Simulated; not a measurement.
**MgO (Fm-3m): Se_O, q = 0**

Aim: the structure, spin and electronic states of Se_O in MgO (Fm-3m) with charge 0. The model is a cell of 54 host atoms with 1 O taken out and 1 Se put in.

Program: an electronic-structure code. Level of theory: plane-wave PAW DFT, r2SCAN; relaxation and single points of a defect supercell. Results are calculated unless marked as measured.

## (1) Set-up

The cell holds 54 atoms: 27 Mg, 26 O and 1 Se. Its edges and angles: a = 8.925 Å, b = 8.925 Å, c = 8.925 Å, α = 60.0°, β = 60.0°, γ = 60.0°. It derives from MgO (space group Fm-3m). Nearest the centre at fractional (0.500, 0.500, 0.500): Se28 at 0.00 Å, Mg51 at 2.10 Å, Mg47 at 2.10 Å, Mg35 at 2.10 Å, Mg45 at 2.10 Å, Mg29 at 2.10 Å, Mg33 at 2.10 Å, O30 at 2.98 Å.

Known beforehand: the electronic dielectric constant, 3.24, and the static one, 10.37, from a response run on this crystal (DFPT, PBEsol) at that run's own cell.

The cell's shortest repeat is 8.9 Å.

## (2) Relaxation, r2SCAN

Each atom starts 0.05 Å or so off its site in a random direction: a symmetric start keeps its symmetry, and would miss off-centre moves and Jahn–Teller distortions. Forces are taken at one point at (¼, ¼, ¼).

File q0.relax/input.yaml:

```yaml
crystal:
  lattice:
    - [0.0, 6.31124291, 6.31124291]
    - [6.31124291, 0.0, 6.31124291]
    - [6.31124291, 6.31124291, 0.0]
  atoms:
    - { symbol: Mg, position: [0.0, 0.0, 0.0] }
    - { symbol: O, position: [0.16666667, 0.16666667, 0.16666667] }
    - { symbol: Mg, position: [0.0, 0.0, 0.33333333] }
    - { symbol: O, position: [0.16666667, 0.16666667, 0.5] }
    - { symbol: Mg, position: [0.0, 0.0, 0.66666667] }
    - { symbol: O, position: [0.16666667, 0.16666667, 0.83333333] }
    - { symbol: Mg, position: [0.0, 0.33333333, 0.0] }
    - { symbol: O, position: [0.16666667, 0.5, 0.16666667] }
    - { symbol: Mg, position: [0.0, 0.33333333, 0.33333333] }
    - { symbol: O, position: [0.16666667, 0.5, 0.5] }
    - { symbol: Mg, position: [0.0, 0.33333333, 0.66666667] }
    - { symbol: O, position: [0.16666667, 0.5, 0.83333333] }
    - { symbol: Mg, position: [0.0, 0.66666667, 0.0] }
    - { symbol: O, position: [0.16666667, 0.83333333, 0.16666667] }
    - { symbol: Mg, position: [0.0, 0.66666667, 0.33333333] }
    - { symbol: O, position: [0.16666667, 0.83333333, 0.5] }
    - { symbol: Mg, position: [0.0, 0.66666667, 0.66666667] }
    - { symbol: O, position: [0.16666667, 0.83333333, 0.83333333] }
    - { symbol: Mg, position: [0.33333333, 0.0, 0.0] }
    - { symbol: O, position: [0.5, 0.16666667, 0.16666667] }
    - { symbol: Mg, position: [0.33333333, 0.0, 0.33333333] }
    - { symbol: O, position: [0.5, 0.16666667, 0.5] }
    - { symbol: Mg, position: [0.33333333, 0.0, 0.66666667] }
    - { symbol: O, position: [0.5, 0.16666667, 0.83333333] }
    - { symbol: Mg, position: [0.33333333, 0.33333333, 0.0] }
    - { symbol: O, position: [0.5, 0.5, 0.16666667] }
    - { symbol: Mg, position: [0.33333333, 0.33333333, 0.33333333] }
    - { symbol: Se, position: [0.5, 0.5, 0.5] }
    - { symbol: Mg, position: [0.33333333, 0.33333333, 0.66666667] }
    - { symbol: O, position: [0.5, 0.5, 0.83333333] }
    - { symbol: Mg, position: [0.33333333, 0.66666667, 0.0] }
    - { symbol: O, position: [0.5, 0.83333333, 0.16666667] }
    - { symbol: Mg, position: [0.33333333, 0.66666667, 0.33333333] }
    - { symbol: O, position: [0.5, 0.83333333, 0.5] }
    - { symbol: Mg, position: [0.33333333, 0.66666667, 0.66666667] }
    - { symbol: O, position: [0.5, 0.83333333, 0.83333333] }
    - { symbol: Mg, position: [0.66666667, 0.0, 0.0] }
    - { symbol: O, position: [0.83333333, 0.16666667, 0.16666667] }
    - { symbol: Mg, position: [0.66666667, 0.0, 0.33333333] }
    - { symbol: O, position: [0.83333333, 0.16666667, 0.5] }
    - { symbol: Mg, position: [0.66666667, 0.0, 0.66666667] }
    - { symbol: O, position: [0.83333333, 0.16666667, 0.83333333] }
    - { symbol: Mg, position: [0.66666667, 0.33333333, 0.0] }
    - { symbol: O, position: [0.83333333, 0.5, 0.16666667] }
    - { symbol: Mg, position: [0.66666667, 0.33333333, 0.33333333] }
    - { symbol: O, position: [0.83333333, 0.5, 0.5] }
    - { symbol: Mg, position: [0.66666667, 0.33333333, 0.66666667] }
    - { symbol: O, position: [0.83333333, 0.5, 0.83333333] }
    - { symbol: Mg, position: [0.66666667, 0.66666667, 0.0] }
    - { symbol: O, position: [0.83333333, 0.83333333, 0.16666667] }
    - { symbol: Mg, position: [0.66666667, 0.66666667, 0.33333333] }
    - { symbol: O, position: [0.83333333, 0.83333333, 0.5] }
    - { symbol: Mg, position: [0.66666667, 0.66666667, 0.66666667] }
    - { symbol: O, position: [0.83333333, 0.83333333, 0.83333333] }
  host:
    repeats: [3, 3, 3]
    atoms:
      - { symbol: Mg, position: [0.0, 0.0, 0.0] }
      - { symbol: O, position: [0.5, 0.5, 0.5] }
basis:
  ecutwfc: 500
  xc_grid: 2
hamiltonian:
  xc: r2scan
  pseudopotentials: { kind: paw, paw: { folder: soft_1 } }
kpoints:
  mp_grid: { grid: [1, 1, 1], shift: [0.25, 0.25, 0.25] }
scf:
  occupations: { method: fixed }
  max_iter: 100
output:
  forces: true
  charged_corrections:
    epsilon: 3.24
    static_epsilon: 10.37
    defect_position: [0.5, 0.5, 0.5]
relax:
  f_tol: 0.02
  max_steps: 80
  random_displacement: { amplitude: 0.05, seed: 7938 }
checkpoint:
  write: "../q0.relax.run"
  compress: false
  write_wavefunctions: true
  write_every: 100000
```

Launch:

```sh
> dft run input.yaml --threads 4 --pin off --max-ram 7536MiB --backend cpu --events-out ev --progress --plain --runs-dir out
```

Numbers of over 12 decimals in the logs are rounded to 6 here.

The program printed:

```text
[... repeated set-up lines and file paths are left out, and long positions are rounded to six places ...]
Engine: dft, aarch64-unknown-linux-gnu
Pseudopotentials: kind: paw
Pseudopotential: Mg, paw, valence charge 10, recommended cutoff 500 eV (meta_gga), soft_1/Mg.paw
Pseudopotential: O, paw, valence charge 6, recommended cutoff 500 eV (meta_gga), soft_1/O.paw
Pseudopotential: Se, paw, valence charge 16, recommended cutoff 500 eV (meta_gga), soft_1/Se.paw
Functional definition: r2SCAN
  parameter k0 = 0.174
  parameter k1 = 0.065
  parameter a1 = 4.9479
  exchange = r2scan_x(k0 = k0, k1 = k1, a1 = a1)
  correlation = r2scan_c
Crystal: 54 atoms, lattice volume = 502.776 Å³
Basis set: ecut = 500 eV, 12675 PW (Γ), exchange–correlation on 144×144×144 points (8 copies of the dense FFT grid, shifted against one another)
Bands: 275, of which v1, the nominal top of the filled ones, is band 221 counted from 1 (220 counted from 0)
Symmetry: 1 space group operations
k-points: 1
Non-local potential: Mg, projectors of the file, l = 0: 3, l = 1: 2, l = 2: 1
Non-local potential: O, projectors of the file, l = 0: 2, l = 1: 2, l = 2: 1
Non-local potential: Se, projectors of the file, l = 0: 2, l = 1: 2, l = 2: 3, l = 3: 1
PAW form: soft (Blöchl's): semilocal exchange-correlation on the pseudo side does not see the compensation charge
PAW frozen core: Mg, regenerated for the run's functional (the file was generated under x = pbe(κ = 0.804, μ = 0.219515), c = pbe(β = 0.066725))
PAW frozen core: O, regenerated for the run's functional (the file was generated under x = pbe(κ = 0.804, μ = 0.219515), c = pbe(β = 0.066725))
PAW frozen core: Se, regenerated for the run's functional (the file was generated under x = pbe(κ = 0.804, μ = 0.219515), c = pbe(β = 0.066725))
PAW one-centre angular grid: Mg, 302 points (default); XC on 224 Gauss nodes
PAW one-centre angular grid: O, 302 points (default); XC on 160 Gauss nodes
PAW one-centre angular grid: Se, 590 points (default); XC on 160 Gauss nodes
Initial density: superposition of atomic densities (chi_scale 0.1, normalization cell, long waves kept (reshape's long-wave potential 0.13 eV rms))
Initial wavefunctions: pseudopotential atomic-orbital guess
Functional: x = r2scan, c = r2scan; τ floored in thin density (d = 2e-4 eV/Å³)
SCF iter   1: F=—  HF=-72343.121401 eV  |F-HF|=—  |Δ(HF+E_count)|=         —  Δρ=7.94e-2  dr2=1.85e1  dr2_τ=1.86e0  ethr=3.10e-3  ⟨swp⟩=5.0  Hψ=797  notcnv=0  defer=50
preconditioner: auto → Resta (q_TF=auto, 2.670 Å⁻¹)  ε∞=3.1  [insulator: Δε(μ)=5.511 eV  Ē_g=16.838 eV  n_scr=168 (ndim 8)  ℏωp=24.3 eV  f_vac=0.000  ε∞_Penn≈3.1]
SCF iter   2: F=—  HF=-72349.804948 eV  |F-HF|=—  |Δ(HF+E_count)|=    6.68e0  Δρ=4.06e-2  dr2=5.65e0  dr2_τ=2.41e-1  ethr=3.10e-3  ⟨swp⟩=2.0  Hψ=489  notcnv=0  defer=49
SCF iter   3: F=—  HF=-72353.244107 eV  |F-HF|=—  |Δ(HF+E_count)|=    3.44e0  Δρ=1.01e-2  dr2=2.94e-1  dr2_τ=4.02e-2  ethr=1.28e-3  ⟨swp⟩=3.0  Hψ=495  notcnv=0  defer=49
SCF iter   4: F=—  HF=-72353.403488 eV  |F-HF|=—  |Δ(HF+E_count)|=   1.59e-1  Δρ=2.97e-3  dr2=3.92e-2  dr2_τ=4.56e-3  ethr=6.66e-5  ⟨swp⟩=3.0  Hψ=494  notcnv=0  defer=52
SCF iter   5: F=—  HF=-72353.402512 eV  |F-HF|=—  |Δ(HF+E_count)|=   9.76e-4  Δρ=8.50e-4  dr2=2.00e-3  dr2_τ=1.49e-4  ethr=8.87e-6  ⟨swp⟩=2.0  Hψ=422  notcnv=0  defer=52
SCF iter   6: F=—  HF=-72353.405738 eV  |F-HF|=—  |Δ(HF+E_count)|=   3.23e-3  Δρ=2.45e-4  dr2=1.98e-4  dr2_τ=2.72e-5  ethr=4.52e-7  ⟨swp⟩=2.0  Hψ=336  notcnv=0  defer=52
SCF iter   7: F=-72353.405715 eV  HF=-72353.405708 eV  |F-HF|=6.98e-6  |Δ(HF+E_count)|=   3.04e-5  Δρ=5.54e-5  dr2=8.31e-6  dr2_τ=1.01e-6  ethr=2.26e-9  ⟨swp⟩=3.0  Hψ=1141  notcnv=0
SCF 1 converged in 7 iterations: F = -72353.405715 eV  dr2 = 8.31e-6
  greatest PAW one-centre occupation: 1.000 electrons in one spin orbital (limit 2), on the Mg atom at site 46 (counted from 0), in its partial waves of l = 0
relax step   1: F+E_penalty+E_count = -72353.40571473 eV  Δ(F+E_penalty+E_count) = +0.000e0 eV  max|allowed force component| = 7.394e0 eV/Å  Δτ_max = 0.0000 Å  (7 SCF iters, dr2 threshold 1.00e-5 eV, accepted)
[... the SCF cycles and remarks between the steps are left out from here to the last step ...]
relax step   2: F+E_penalty+E_count = -72357.20473037 eV  Δ(F+E_penalty+E_count) = -3.799e0 eV  max|allowed force component| = 1.403e0 eV/Å  Δτ_max = 0.1956 Å  (6 SCF iters, dr2 threshold 1.00e-4 eV, accepted)
relax step   3: F+E_penalty+E_count = -72357.75492679 eV  Δ(F+E_penalty+E_count) = -5.502e-1 eV  max|allowed force component| = 2.479e-1 eV/Å  Δτ_max = 0.0716 Å  (6 SCF iters, dr2 threshold 1.00e-4 eV, accepted)
relax step   4: F+E_penalty+E_count = -72357.78580511 eV  Δ(F+E_penalty+E_count) = -3.088e-2 eV  max|allowed force component| = 1.836e-2 eV/Å  Δτ_max = 0.0196 Å  (5 SCF iters, dr2 threshold 3.84e-6 eV, accepted)
iter 1 solved again at ethr=6.48e-10 eV; its pass at ethr=3.10e-3 eV (dr2=2.87e-6 eV) is discarded
SCF iter   1: F=—  HF=-72357.785805 eV  |F-HF|=—  |Δ(HF+E_count)|=         —  Δρ=3.02e-5  dr2=2.86e-6  dr2_τ=2.54e-7  ethr=6.48e-10  ⟨swp⟩=1.0  Hψ=675  notcnv=0  defer=46
SCF iter   2: F=—  HF=-72357.785806 eV  |F-HF|=—  |Δ(HF+E_count)|=   3.39e-7  Δρ=1.61e-5  dr2=8.52e-7  dr2_τ=6.87e-8  ethr=6.48e-10  ⟨swp⟩=2.0  Hψ=423  notcnv=0  defer=46
SCF iter   3: F=—  HF=-72357.785806 eV  |F-HF|=—  |Δ(HF+E_count)|=   2.08e-7  Δρ=5.68e-6  dr2=1.32e-7  dr2_τ=1.71e-8  ethr=1.93e-10  ⟨swp⟩=2.0  Hψ=337  notcnv=0  defer=46
SCF iter   4: F=-72357.785806 eV  HF=-72357.785806 eV  |F-HF|=4.07e-10  |Δ(HF+E_count)|=   4.34e-9  Δρ=1.15e-6  dr2=3.81e-9  dr2_τ=3.64e-10  ethr=2.26e-11  ⟨swp⟩=4.0  Hψ=746  notcnv=0
SCF 5 converged in 4 iterations: F = -72357.785806 eV  dr2 = 3.81e-9
relax step   5: F+E_penalty+E_count = -72357.78580582 eV  Δ(F+E_penalty+E_count) = -7.152e-7 eV  max|allowed force component| = 1.844e-2 eV/Å  Δτ_max = 0.0000 Å  (4 SCF iters, accepted)
NSCF: frozen V_eff on 1 k-points
the band table was solved once a step of the walk had ended and its energy, with any forces and stress, was formed, with the checks that follow a solve (1143 applications of the Hamiltonian). They found nothing against the state; [...]
iter 1 solved again at ethr=1.00e-12 eV; its pass at ethr=3.10e-3 eV (dr2=3.83e-9 eV) is discarded
SCF iter   1: F=—  HF=-72357.785806 eV  |F-HF|=—  |Δ(HF+E_count)|=         —  Δρ=1.15e-6  dr2=3.80e-9  dr2_τ=3.64e-10  ethr=1.00e-12  ⟨swp⟩=2.0  Hψ=948  notcnv=0
SCF iter   2: F=-72357.785806 eV  HF=-72357.785806 eV  |F-HF|=4.37e-10  |Δ(HF+E_count)|=  7.86e-10  Δρ=6.01e-7  dr2=1.05e-9  dr2_τ=9.36e-11  ethr=1.00e-12  ⟨swp⟩=2.0  Hψ=500  notcnv=0
SCF 6 converged in 2 iterations: F = -72357.785806 eV  dr2 = 1.05e-9
NSCF: frozen V_eff on 1 k-points
the band table was solved once a step of the walk had ended and its energy, with any forces and stress, was formed, with the checks that follow a solve (796 applications of the Hamiltonian). They found nothing against the state; [...]
SCF converged after 2 iterations
Free energy (F): -72357.785806 eV
Harris-Foulkes:  -72357.785806 eV  (|F-HF|=4.37e-10)
Internal energy: -72357.785806 eV  (E = F + TS)
E sigma→0 (E₀):  -72357.785806 eV
Fermi energy:    9.049838 eV
--- Per-component energies (eV) ---
  E_band       = -8624.186635
  E_kinetic    = 6573.350924
  E_local      = -47448.270931  (includes V_loc(G=0)·N_el)
  E_nonlocal   = 6253.251077
  E_hartree    = 16264.923535
  E_xc         = -2685.459872
  E_vxc        = -3847.653970  (∫ρ·V_xc dr)
  E_paw        = -14640.979911  (= ΣΔE_a)
  E_vpaw       = -2927.673731  (= ΣTr[D̂ρ^β])
  E_aug_tail   = 0.007151  (compensation charges beyond the density's cutoff)
  E_vtau       = 242.955706  (kinetic-family band-sum trace: ∫τ·v_τ [+ j·A + Jᵃ·Aᵃ] dr)
  E_ewald      = -36671.304932
  E_core_change = -3.302847  (= ΣΔE_core)
  E_smearing   = -0.000000  (= −TS)
  E_closure    = 0.000000  (closes the sum)
  Σ components = -72357.785806   (vs F -72357.785806, Δ=0.00e0)
--- Forces (eV/Å), atoms counted from 1 ---
  atom   1  Mg    -0.00003995     0.00052346     0.00004117
  atom   2  O     -0.00173571     0.00194051    -0.00182344
  [... 9 atoms left out ...]
  atom  12  O      0.01261202     0.00141448    -0.01336372
  [... 15 atoms left out ...]
  atom  28  Se    -0.00015880     0.00154763     0.00163179
  atom  29  Mg     0.00441056    -0.00195590     0.01612467
  atom  30  O      0.00856147     0.00887266     0.00013481
  [... 1 atom left out ...]
  atom  32  O      0.00189897    -0.01359094     0.01332296
  atom  33  Mg     0.00104769     0.01697614    -0.00141611
  [... 1 atom left out ...]
  atom  35  Mg    -0.01732486     0.00019061    -0.00423033
  [... 9 atoms left out ...]
  atom  45  Mg     0.01805847    -0.00094103     0.00213580
  [... 1 atom left out ...]
  atom  47  Mg    -0.00055107    -0.01583463     0.00038355
  [... 3 atoms left out ...]
  atom  51  Mg    -0.00508492     0.00014163    -0.01826714
  [... 3 atoms left out ...]
  max |Σ_I F_I| component: 3.26e-2 eV/Å
--- Band table (eV) ---
  k-point 0: bands = ["-66.8763", "-66.8755", "-66.8754", "-66.8752", [... 267 left out ...] "21.5858", "21.6487", "21.6488", "21.8375"]
--- Relaxed structure (5 steps of the walk, 5 accepted, 0 SCFs on fresh bases) ---
  F+E_penalty+E_count = -72357.78580582 eV   max|allowed force component| = 1.844e-2 eV/Å
  atoms:
    - { symbol: Mg, position: [0.000388, -0.000844, 0.000387] }
    - { symbol: O, position: [0.166725, 0.165505, 0.166706] }
    [... 9 atoms left out ...]
    - { symbol: O, position: [0.161186, 0.499162, 0.839595] }
    [... 15 atoms left out ...]
    - { symbol: Se, position: [0.500368, 0.499163, 0.500391] }
    - { symbol: Mg, position: [0.317795, 0.316443, 0.683057] }
    - { symbol: O, position: [0.500414, 0.499168, 0.839578] }
    [... 1 atom left out ...]
    - { symbol: O, position: [0.500397, 0.838349, 0.161188] }
    - { symbol: Mg, position: [0.317760, 0.681857, 0.317716] }
    [... 1 atom left out ...]
    - { symbol: Mg, position: [0.317727, 0.681858, 0.683013] }
    [... 9 atoms left out ...]
    - { symbol: Mg, position: [0.683095, 0.316485, 0.317747] }
    [... 1 atom left out ...]
    - { symbol: Mg, position: [0.683033, 0.316502, 0.683034] }
    [... 3 atoms left out ...]
    - { symbol: Mg, position: [0.682988, 0.681870, 0.317758] }
    [... 3 atoms left out ...]
```

The job ended after 70 s (4 threads of Arm Neoverse V1, shared host; peak memory 1.5 GiB; 4.4 min of CPU time).

Relaxation path:

| step | energy less that of the first step (eV) | largest force component (eV/Å) |
| --- | --- | --- |
| 1 | 0.0000 | 7.3939 |
| 2 | -3.7990 | 1.4028 |
| 3 | -4.3492 | 0.2479 |
| 4 | -4.3801 | 0.0184 |
| 5 | -4.3801 | 0.0184 |

The atoms that moved most (Å, from the sites as typed, ahead of the random displacement, the mean shift of all atoms taken out):

| atom | dx | dy | dz | length |
| --- | --- | --- | --- | --- |
| Mg35 | 0.202 | 0.000 | 0.000 | 0.202 |
| Mg45 | -0.202 | 0.000 | 0.000 | 0.202 |
| Mg33 | 0.000 | -0.202 | 0.000 | 0.202 |
| Mg29 | 0.000 | 0.000 | -0.202 | 0.202 |
| Mg51 | 0.001 | 0.000 | 0.202 | 0.202 |
| Mg47 | 0.000 | 0.202 | 0.000 | 0.202 |
| O16 | 0.037 | -0.037 | 0.000 | 0.053 |
| O26 | -0.037 | -0.037 | 0.000 | 0.052 |

The largest force component ends at 0.0184 eV/Å, within the tolerance of 0.02 eV/Å. The energy fell by 4.38 eV, counted from the randomly displaced start.

Neighbours of Se28 at the end:

| atom | distance (Å) |
| --- | --- |
| Mg33 | 2.305 |
| Mg29 | 2.305 |
| Mg47 | 2.306 |
| Mg35 | 2.306 |
| Mg45 | 2.306 |
| Mg51 | 2.306 |
| O10 | 3.027 |
| O12 | 3.027 |
| O32 | 3.027 |
| O26 | 3.028 |
| O22 | 3.028 |
| O44 | 3.028 |
| O24 | 3.028 |
| O16 | 3.028 |
| O30 | 3.028 |
| O40 | 3.028 |

(Continued in part 2 of 2.)

[Logs are printed without paths, hosts, clocks, repeated set-up lines and the standing remarks that a program may print on its own settings, such as how far it seeks lower states.]

[Hosts, paths, dates, database ids (printed as entryN), source tags and the programs' standing remarks are cut or masked in the printed files.]

[A defect's name tells the site on which it was built; relaxed atoms can leave that site.]

[For some hosts the program warned that the k-mesh of the response run may be too coarse for force constants and the static dielectric constant; such warnings are not shown here.]
